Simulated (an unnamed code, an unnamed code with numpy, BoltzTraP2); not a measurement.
# Cu2O (Cuprite): band edges, effective masses and transport, part 2 of 3

Aim: where do the bands of Cu2O (Cuprite) have their extrema, how heavy are electrons and holes, and what Seebeck coefficient follows?

unnamed code; DFT PBEsol, scalar-relativistic, plane waves, PAW.

So far, gap on the ground-state mesh (eV): step 2 (a first look on a coarse mesh) 0.498; step 5 (k-mesh 8×8×8, smearing width 0.01 eV, other band count) 0.498.

The database entry behind the starting cell differs from later determinations by our own check (0.1 to 0.3 % short, probably kX units), so it need not match the best structure at ambient conditions.

### 6. Transport from the interpolated bands

The bands are interpolated by star functions and summed on a fine mesh. With rigid bands and one relaxation time τ, the Seebeck coefficient is free of τ and the conductivities scale with it.

This step: DFT PBEsol, scalar-relativistic, plane waves, PAW (unnamed code with numpy post-processing).

Numbers from this step:

```
hole density-of-states mass at 300 K     : 3.73 m_e, all valleys
electron density-of-states mass at 300 K : 0.951 m_e, all valleys; rough where light
gap used                                 : 0.4982 eV
```

Rigid bands, constant relaxation time; rows that the mesh does not resolve are left out; x, y and z agree. Transport, by row, the first 40 of 48 rows:

```
T (K)  doping (cm^-3, + holes)  mu - E_VBM (eV)  S x (uV/K)  sigma/tau x (1/(Ω m s))  kappa_e/tau x (W/(m K s))  S² sigma/tau x (W/(m K² s))  R_H, B along z (cm³/C)  Lorenz number (1e-8 V²/K²)  conductivity mass (m_e)  minority/majority carriers  mean S with tau ~ 1/DOS (uV/K)
  300                 -1.00e21           0.8697       -29.2                  2.72e19                    1.96e14                      2.32e10                -0.00624                        2.41                     1.04                    4.40e-16                           -16.8
  300                 -3.00e20           0.6668       -60.6                  8.75e18                    5.99e13                      3.21e10                 -0.0208                        2.28                    0.966                    3.80e-12                           -38.3
  300                 -1.00e20           0.5732      -116.4                  2.98e18                    1.86e13                      4.04e10                 -0.0624                        2.08                    0.946                    4.20e-10                           -86.1
  300                 -3.00e19           0.5163      -202.6                  8.93e17                    5.14e12                      3.67e10                  -0.208                        1.92                    0.947                     1.30e-8                          -165.3
  300                 -1.00e19           0.4802      -291.7                  2.97e17                    1.66e12                      2.53e10                  -0.624                        1.86                    0.949                     1.50e-7                          -250.7
  300                 -3.00e18           0.4464      -393.3                  8.90e16                    4.92e11                      1.38e10                   -2.08                        1.84                     0.95                     1.90e-6                          -350.8
  300                 -1.00e18           0.4172      -487.4                  2.97e16                    1.64e11                       7.04e9                   -6.25                        1.84                     0.95                     1.80e-5                          -444.3
  300                 -1.00e17           0.3574      -683.1                  2.97e15                    2.06e10                       1.39e9                   -62.1                         2.3                    0.949                      0.0018                          -641.8
  300                  1.00e17           0.1939       844.8                  1.81e15                    1.70e10                       1.29e9                     128                        3.13                     1.56                      0.0018                           759.4
  300                  1.00e18           0.1343       652.7                  1.80e16                    1.01e11                       7.67e9                    12.9                        1.87                     1.56                     1.80e-5                           602.1
  300                  3.00e18           0.1058       558.2                  5.40e16                    3.02e11                      1.68e10                    4.31                        1.86                     1.56                     2.00e-6                             508
  300                  1.00e19           0.0743       454.8                  1.80e17                    1.01e12                      3.72e10                    1.29                        1.87                     1.57                     1.80e-7                           404.8
  300                  3.00e19           0.0448       361.2                  5.39e17                    3.03e12                      7.03e10                   0.431                        1.88                     1.57                     1.90e-8                           311.6
  300                  1.00e20             0.01       261.2                  1.78e18                    1.02e13                      1.22e11                   0.129                        1.91                     1.58                     1.50e-9                           212.9
  300                  3.00e20          -0.0288       176.6                  5.28e18                    3.15e13                      1.64e11                   0.042                        1.99                      1.6                    1.10e-10                           131.6
  300                  1.00e21          -0.0923       100.1                  1.69e19                    1.08e14                      1.70e11                  0.0112                        2.13                     1.66                    2.80e-12                            63.3
  600                 -1.00e21           0.8639       -57.7                  2.71e19                    3.78e14                      9.02e10                -0.00625                        2.32                     1.04                     2.90e-8                           -34.3
  600                 -3.00e20           0.6543      -112.7                  8.61e18                    1.09e14                      1.09e11                 -0.0208                        2.11                    0.982                     5.50e-6                           -78.4
  600                 -1.00e20           0.5469        -188                  2.93e18                    3.43e13                      1.04e11                 -0.0624                        1.95                    0.962                     1.30e-4                          -148.1
  600                 -3.00e19           0.4659      -282.9                  8.86e17                    1.09e13                      7.09e10                  -0.207                        2.05                    0.956                      0.0021                          -241.2
  600                 -1.00e19           0.4046      -361.1                  3.04e17                    6.58e12                      3.96e10                  -0.591                         3.6                    0.946                        0.02                          -329.5
  600                 -3.00e18            0.349      -355.4                  1.16e17                    9.97e12                      1.47e10                    -1.3                        14.3                        -                        0.17                          -405.8
  600                 -1.00e18           0.3198      -229.2                  7.87e16                    1.38e13                       4.13e9                   -1.26                        29.3                        -                        0.52                          -425.6
  600                 -1.00e17           0.3044      -104.6                  6.93e16                    1.55e13                       7.58e8                  -0.789                        37.3                        -                        0.94                          -419.3
  600                  1.00e17           0.3009       -71.5                  6.80e16                    1.58e13                       3.48e8                  -0.633                        38.6                        -                        0.94                          -415.3
  600                  1.00e18           0.2855        85.1                  6.60e16                    1.62e13                       4.78e8                   0.173                        40.9                        -                        0.52                          -381.8
  600                  3.00e18           0.2567       346.1                  7.82e16                    1.39e13                       9.37e9                    1.33                        29.7                        -                        0.17                          -226.8
  600                  1.00e19           0.2027       501.1                  1.76e17                    7.66e12                      4.43e10                       1                        7.24                     1.63                       0.021                           229.2
  600                  3.00e19           0.1462       448.5                  5.02e17                    7.32e12                      1.01e11                   0.375                        2.43                     1.69                      0.0024                           360.1
  600                  1.00e20           0.0817       351.1                  1.66e18                    1.82e13                      2.04e11                   0.113                        1.83                      1.7                     2.10e-4                           292.4
  600                  3.00e20           0.0181       260.5                  4.91e18                    5.30e13                      3.33e11                  0.0369                         1.8                     1.72                     2.00e-5                           205.4
  600                  1.00e21          -0.0663       167.8                  1.58e19                    1.76e14                      4.44e11                  0.0102                        1.86                     1.79                     1.20e-6                           115.8
  900                 -1.00e21           0.8535       -84.7                  2.69e19                    5.46e14                      1.93e11                -0.00629                        2.25                     1.05                     1.70e-5                           -51.7
  900                 -3.00e20           0.6319      -153.3                  8.48e18                    1.59e14                      1.99e11                 -0.0208                        2.09                    0.997                     9.80e-4                          -112.6
  900                 -1.00e20           0.5062      -227.8                  2.94e18                    7.04e13                      1.52e11                 -0.0603                        2.66                    0.974                       0.015                          -189.5
  900                 -3.00e19           0.4096      -253.3                  1.09e18                    8.01e13                      7.01e10                  -0.143                        8.14                        -                        0.15                          -267.7
  900                 -1.00e19           0.3611      -174.7                  7.12e17                    1.10e14                      2.18e10                  -0.158                        17.1                        -                        0.49                          -298.2
  900                 -3.00e18           0.3415      -106.8                  6.32e17                    1.22e14                       7.21e9                   -0.13                        21.4                        -                        0.81                          -302.9
  900                 -1.00e18           0.3358       -83.1                  6.16e17                    1.25e14                       4.25e9                  -0.116                        22.5                        -                        0.93                          -302.8
  900                 -1.00e17           0.3332       -71.9                  6.09e17                    1.26e14                       3.15e9                   -0.11                          23                        -                        0.99                          -302.5
```

Mean of the diagonal. The Seebeck coefficient by p-type doping:

```csv
p-type doping (cm^-3),300 K (μV/K),600 K (μV/K),900 K (μV/K)
1.0e17,845,-71.5,-69.4
1.0e18,653,85.1,-57.9
3.0e18,558,346,-31.5
1.0e19,455,501,64.1
3.0e19,361,448,266
1.0e20,261,351,368
3.0e20,177,260,307
1.0e21,100,168,213
```

The density of states has structure finer than the step of the table below, so its rows give means over 0.1 eV, whole bins alone (the curve runs from -1.5 to 1.98 eV). Peaks (eV: height): -1.48: 16.5, -1.22: 12.6, -0.60: 18.4, 1.90: 3.6.

Table of density of states by energy, zero at the valence-band maximum; means over each step:

```csv
energy (eV),density of states (states/eV/cell)
-1.4,6.13
-1.3,9.15
-1.2,10.1
-1.1,4.43
-1.0,3.24
-0.9,2.37
-0.8,3.35
-0.7,6.15
-0.6,12.8
-0.5,7.05
-0.4,5.25
-0.3,3.11
-0.2,2.00
-0.1,1.20
0.0,0.281
0.1,0
0.2,0
0.3,0
0.4,0
0.5,0.0393
0.6,0.153
0.7,0.225
0.8,0.286
0.9,0.343
1.0,0.400
1.1,0.451
1.2,0.536
1.3,0.630
1.4,0.749
1.5,0.941
1.6,1.37
1.7,1.79
1.8,2.46
1.9,3.34
```

The hot, lightly doped rows show conduction by both carriers. Its onset is set by the gap, which a semilocal level does not get right.

Settings: bands on 12×12×12 points, 599 star functions (5 a point), sums on 77×77×77; no shift of the gap.

The thermal density-of-states mass of electrons, 0.95 mₑ, agrees with 0.94 mₑ from the curvature and the valley count.

### 7. BoltzTraP2

A public code on the same bands checks the own sums.

This step: DFT PBEsol, scalar-relativistic, plane waves, PAW; rigid bands, constant relaxation time (BoltzTraP2 26.3.1).

Launch:

```bash
$ btp2 -vv -n 4 interpolate -m 5 -e -0.2 -E 0.2 boltztrap.boltztrap
$ btp2 -vv -n 4 integrate interpolation.bt2 300:1000:300
```

Numbers of over 12 decimals in the logs are rounded to 6 here.

What it wrote:

```text
[... loader messages cut ...]
INFO    │ successfully loaded a VASP calculation
INFO    │ Fermi energy: 0.407033
INFO    │ Number of independent second-order linear response tensors: 1
INFO    │ Nvalence (before BANDANA) = 88.0
INFO    │ BANDANA output
INFO    │ 21 0.152744 0.216428 True
INFO    │ 22 0.177643 0.218566 True
INFO    │ 23 0.177643 0.218566 True
INFO    │ 24 0.218566 0.286349 True
INFO    │ 25 0.270665 0.292835 True
INFO    │ 26 0.278253 0.303285 True
INFO    │ 27 0.290763 0.309077 True
INFO    │ 28 0.290763 0.313249 True
INFO    │ 29 0.290763 0.314611 True
INFO    │ 30 0.312724 0.324104 True
INFO    │ 31 0.312724 0.324829 True
INFO    │ 32 0.315731 0.328075 True
INFO    │ 33 0.317244 0.329428 True
INFO    │ 34 0.323078 0.331175 True
INFO    │ 35 0.323078 0.334434 True
INFO    │ 36 0.328085 0.335693 True
[...]
INFO    │ 42 0.365774 0.397875 True
INFO    │ 43 0.369914 0.397875 True
INFO    │ 44 0.416182 0.485514 True
INFO    │ 45 0.440039 0.516669 True
INFO    │ 46 0.440039 0.550773 True
INFO    │ 47 0.523835 0.686951 True
INFO    │ 48 0.565105 0.689913 True
INFO    │ 49 0.574700 0.692194 True
INFO    │ Nvalence (after BANDANA chops off low and high lying bands) = 46.0
INFO    │ there are 84 irreducible k points in the input
INFO    │ 420 irreducible k points have been requested
INFO    │ 48 unique rotations
INFO    │ 20160 total k points in the sphere
INFO    │ 567 irreducible k points have been generated
INFO    │ the interpolation took 0.0733 s
INFO    │ about to save the results to <dir>
INFO    │ saving the results took 0.0871 s
INFO    │ successfully loaded a BT2 calculation
INFO    │ Fermi energy: 0.407033
INFO    │ sucessfully loaded interpolation.bt2
INFO    │ rebuilding the bands took 0.791 s
INFO    │ computing the DOS took 0.631 s
INFO    │ smoothing the DOS took 0.00089 s
INFO    │ Temperatures: [300. 600. 900.]
INFO    │ Fermi level from DFT: 0.407033
INFO    │ Refined Fermi level: 0.407123
INFO    │ Intrinsic chemical potential for each T: [0.40712302 0.40712302 0.41010315]
INFO    │ Chemical potentials: [0.17954876 0.18002337 0.18049797 ... 0.66459755 0.66507216 0.66554677]
INFO    │ computing the FD moments took 0.446 s
INFO    │ t
```

It took 6.4 s on 4 threads of Arm Neoverse V1, shared host; peak memory 0.61 GiB; 7.5 s of CPU time.

(Continued in part 3 of 3.)

[Launcher and loader lines and one remark on files are left out of these logs.]

[Logs are printed without paths, hosts, clocks, repeated set-up lines and the standing remarks that a program may print on its own settings, such as how far it seeks lower states.]

[Hosts, paths, dates, database ids (printed as entryN), source tags and the programs' standing remarks are cut or masked in the printed files.]
